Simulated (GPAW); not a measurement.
Consider MgCu2S2 (R3m).

```cif
data_structure
_symmetry_space_group_name_H-M 'P 1'
_symmetry_Int_Tables_number 1
_cell_length_a 7.1466
_cell_length_b 7.1466
_cell_length_c 7.1466
_cell_angle_alpha 31.507
_cell_angle_beta 31.507
_cell_angle_gamma 31.507
_cell_volume 88.50
loop_
_atom_site_label
_atom_site_type_symbol
_atom_site_fract_x
_atom_site_fract_y
_atom_site_fract_z
_atom_site_occupancy
Cu1 Cu 0.15670 0.15670 0.15670 1
Cu2 Cu 0.60758 0.60758 0.60758 1
S3 S 0.49557 0.49557 0.49557 1
S4 S 0.98675 0.98675 0.98675 1
Mg5 Mg 0.37761 0.37761 0.37761 1
```

Absorber: atom 1, with 3 S at 2.24 Å (trigonal planar, site symmetry 3m). Method: GPAW, RPBE, excited-electron core hole (neutral cell), 15-atom cell with 6.7 Å between holes, 3×3×3 k points, dipole transitions, Gaussian full width 1.55 eV up to 4 eV, rising linearly to 3.5 eV at 25 eV.

Q: Predict the near-edge structure at the Cu K edge.

Main maxima up to 29 eV above the zero (height): 1.6 eV (0.80), 4.2 eV (1.05), 8.0 eV (1.35), 20.0 eV (1.08) and 28.0 eV (1.24). A K edge sees empty p states on the absorber. The total-energy difference is 9012.02 eV. One term is added: -29.93 eV, since the hole is spin-paired here and a spin-polarised one costs that much less in the free atom (computed apart). The photon energy is then 8982.09 eV. The tabulated edge of the element is 8979 eV. The functional leaves an error of a few eV in such absolute values.

The Cu K spectrum (energy from the lowest empty level; intensity scaled to a mean of 1 over the first 20 eV; polarised curves are means over the symmetry-equivalent atoms):

| E (eV) | isotropic | ε ⊥ c | ε ∥ c |
| --- | --- | --- | --- |
| -2.0 | 0.00 | 0.00 | 0.00 |
| -1.4 | 0.01 | 0.00 | 0.03 |
| -0.8 | 0.07 | 0.01 | 0.20 |
| -0.2 | 0.27 | 0.03 | 0.74 |
| 0.4 | 0.55 | 0.09 | 1.47 |
| 1.0 | 0.74 | 0.21 | 1.79 |
| 1.6 | 0.80 | 0.39 | 1.61 |
| 2.2 | 0.78 | 0.53 | 1.28 |
| 2.8 | 0.77 | 0.69 | 0.95 |
| 3.4 | 0.90 | 1.01 | 0.69 |
| 4.0 | 1.05 | 1.30 | 0.54 |
| 4.6 | 1.01 | 1.27 | 0.49 |
| 5.2 | 0.88 | 1.07 | 0.48 |
| 5.8 | 0.79 | 0.92 | 0.51 |
| 6.4 | 0.88 | 0.99 | 0.66 |
| 7.0 | 1.13 | 1.18 | 1.03 |
| 7.6 | 1.32 | 1.21 | 1.53 |
| 8.2 | 1.34 | 1.08 | 1.87 |
| 8.8 | 1.28 | 1.03 | 1.79 |
| 9.4 | 1.20 | 1.10 | 1.40 |
| 10.0 | 1.13 | 1.15 | 1.10 |
| 10.6 | 1.11 | 1.12 | 1.08 |
| 11.2 | 1.09 | 1.04 | 1.21 |
| 11.8 | 1.06 | 0.97 | 1.23 |
| 12.4 | 1.01 | 0.97 | 1.10 |
| 13.0 | 0.99 | 1.03 | 0.93 |
| 13.6 | 1.00 | 1.09 | 0.83 |
| 14.2 | 1.00 | 1.09 | 0.84 |
| 14.8 | 0.98 | 1.02 | 0.91 |
| 15.4 | 0.96 | 0.95 | 0.99 |
| 16.0 | 0.98 | 0.94 | 1.04 |
| 16.6 | 1.01 | 0.98 | 1.07 |
| 17.2 | 1.04 | 1.03 | 1.04 |
| 17.8 | 1.04 | 1.07 | 0.99 |
| 18.4 | 1.05 | 1.10 | 0.93 |
| 19.0 | 1.06 | 1.15 | 0.88 |
| 19.6 | 1.08 | 1.19 | 0.84 |
| 20.2 | 1.08 | 1.21 | 0.83 |
| 20.8 | 1.06 | 1.18 | 0.84 |
| 21.4 | 1.03 | 1.12 | 0.85 |
| 22.0 | 1.00 | 1.07 | 0.87 |
| 22.6 | 0.98 | 1.03 | 0.88 |
| 23.2 | 0.95 | 0.98 | 0.89 |
| 23.8 | 0.93 | 0.95 | 0.91 |
| 24.4 | 0.94 | 0.94 | 0.93 |
| 25.0 | 0.97 | 0.97 | 0.96 |
| 25.6 | 1.02 | 1.04 | 0.99 |
| 26.2 | 1.10 | 1.15 | 1.00 |
| 26.8 | 1.17 | 1.25 | 1.01 |
| 27.4 | 1.22 | 1.32 | 1.01 |
| 28.0 | 1.24 | 1.34 | 1.02 |
| 28.6 | 1.22 | 1.32 | 1.04 |
| 29.2 | 1.19 | 1.26 | 1.05 |
| 29.8 | 1.14 | 1.18 | 1.06 |

The script folds with a Gaussian, whereas the core hole's own line is a Lorentzian, so the onset is too steep and the first peak too high. The unit cell's mesh shows no gap over 0.35 eV. That is right for a metallic compound; for a small-gap or correlated insulator it would be the fault of the functional or of the assumed magnetic order, and the hole would be screened too well. The crystal has 2 inequivalent Cu sites and not all are shown here, while a measurement adds them all. The mesh is coarse (0.37 Å⁻¹ between points), so small maxima may be mesh ripples. Lifetime broadening is put in by hand, and intensities beyond about 20 eV depend on it and on the partial waves. The structure is a computed Materials Project entry and may be a hypothetical form.

What the underlying runs cost (GPAW, RPBE, MgCu2S2, cutoff 430 eV), all on 4 MPI ranks of Intel Xeon Platinum 8375C at 2.90GHz (Ice Lake), shared host:

| run | atoms | k-mesh | spectrum's k-mesh | empty bands | core hole | wall time |
| --- | --- | --- | --- | --- | --- | --- |
| SCF | 5 | 8×8×8 | – | – | – | 92 s |
| core-level spectrum | 15 | 3×3×3 | 3×3×3 | 160 | XCH | 2 min |

[Banner, clock and machine lines of the logs are left out without a mark of their own.]

[Logs are printed without paths, hosts, clocks, repeated set-up lines and the standing remarks that a program may print on its own settings, such as how far it seeks lower states.]

[Hosts, paths, dates, database ids (printed as entryN), source tags and the programs' standing remarks are cut or masked in the printed files.]

[Lists of maxima count a maximum above −3 eV only where it reaches 4 % of the highest in the window and stands out from its surroundings by 2 % of it (1.5 % where it reaches 55 %); shoulders and weaker maxima are passed over, and of the rest the first, up to two pre-edge ones and the few strongest are named.]
